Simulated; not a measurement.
# Sn2Pt (Fm-3m): heat capacity C_V against temperature, fitted and tested on a withheld row

The database entry behind the starting cell differs from later determinations by our own check (0.1 to 0.3 % short, probably kX units), so it need not match the best structure at ambient conditions.

System: Sn2Pt (Fm-3m), 2 Sn and 1 Pt in the cell. Cell as run: a = 4.564, b = 4.564, c = 4.564 Å, angles 60.0, 60.0, 60.0°, 3 atoms. From the study “Sn2Pt (Fm-3m): from the cell to its phonons”.

Method: DFT PBEsol, scalar-relativistic, plane waves, PAW; PAW set soft_1. Settings shared by all rows: cutoff 420 eV, 12×12×12 k-mesh, 4×4×4 q-mesh, Methfessel-Paxton occupations, smearing width 0.2 eV, PAW set soft 1. The program's warnings: eigensolver not converged and phonon interpolation lacks quadrupole term. Spin-orbit coupling is left out, which can matter for the heavy elements here. A phonon run warned that its eigensolver left some bands unconverged in a pass. These are harmonic frequencies at zero temperature: anharmonic shifts, linewidths and thermal expansion are left out.

Harmonic thermodynamic functions per atom, from the density of states. Interpolated from a 4×4×4 q mesh.

Computed values, one withheld:

| temperature (K) | heat capacity C_V (J/mol-atom/K) |
| --- | --- |
| 0 | 0.00 |
| 50 | 11.95 |
| 100 | 19.98 |
| 200 | 23.52 |
| 300 | 24.29 |
| 400 | 24.57 |
| 500 | ? |
| 600 | 24.78 |
| 700 | 24.82 |
| 800 | 24.85 |
| 900 | 24.87 |
| 1000 | 24.88 |

Q: What heat capacity C_V should the row at temperature = 500 K hold? Fit a suitable law to the other rows.

**Law.** At high temperature the harmonic heat capacity approaches 3R as C_V = 3R (1 − Θ²/20T² + b/T⁴), a parabola in 1/T², with Θ the second-moment Debye temperature. Only rows above 0.85 × 3R are used. In symbols, C_V = c0 + c1 w + c2 w², w = 10⁴/T², with heat capacity C_V in J/mol-atom/K.

**Fit.** Least squares on 8 rows gives c0 = 24.9432, c1 = -6.0302 and c2 = 1.3495.

| temperature (K) | w | computed | fit | computed − fit |
| --- | --- | --- | --- | --- |
| 200 | 0.25 | 23.52 | 23.520 | 0.000 |
| 300 | 0.11111 | 24.29 | 24.290 | 0.000 |
| 400 | 0.0625 | 24.57 | 24.572 | -0.002 |
| 600 | 0.027778 | 24.78 | 24.777 | 0.003 |
| 700 | 0.020408 | 24.82 | 24.821 | -0.001 |
| 800 | 0.015625 | 24.85 | 24.849 | 0.001 |
| 900 | 0.012346 | 24.87 | 24.869 | 0.001 |
| 1000 | 0.01 | 24.88 | 24.883 | -0.003 |

The intercept, 24.94, stands against 3R = 24.94 J/(mol K). From the linear term, Θ = √(−20 × 10⁴ c1 / c0) = 220 K.

**Prediction.** At temperature = 500 K, w = 0.04, so the law predicts 24.704 J/mol-atom/K. The computed value is 24.70 J/mol-atom/K, within one unit of its last digit of the prediction. The row lies between fitted rows, so this is an interpolation. The miss is of the size of the rounding of the printed values.

Run time: 9.9 min on 4 threads of Intel Xeon Platinum 8488C (Sapphire Rapids), shared host (DFPT phonons, PBEsol, Sn2Pt, 3 atoms, k-mesh 12×12×12, cutoff 420 eV, q-mesh 4×4×4).

[Hosts, paths, dates, database ids (printed as entryN), source tags and the programs' standing remarks are cut or masked in the printed files.]
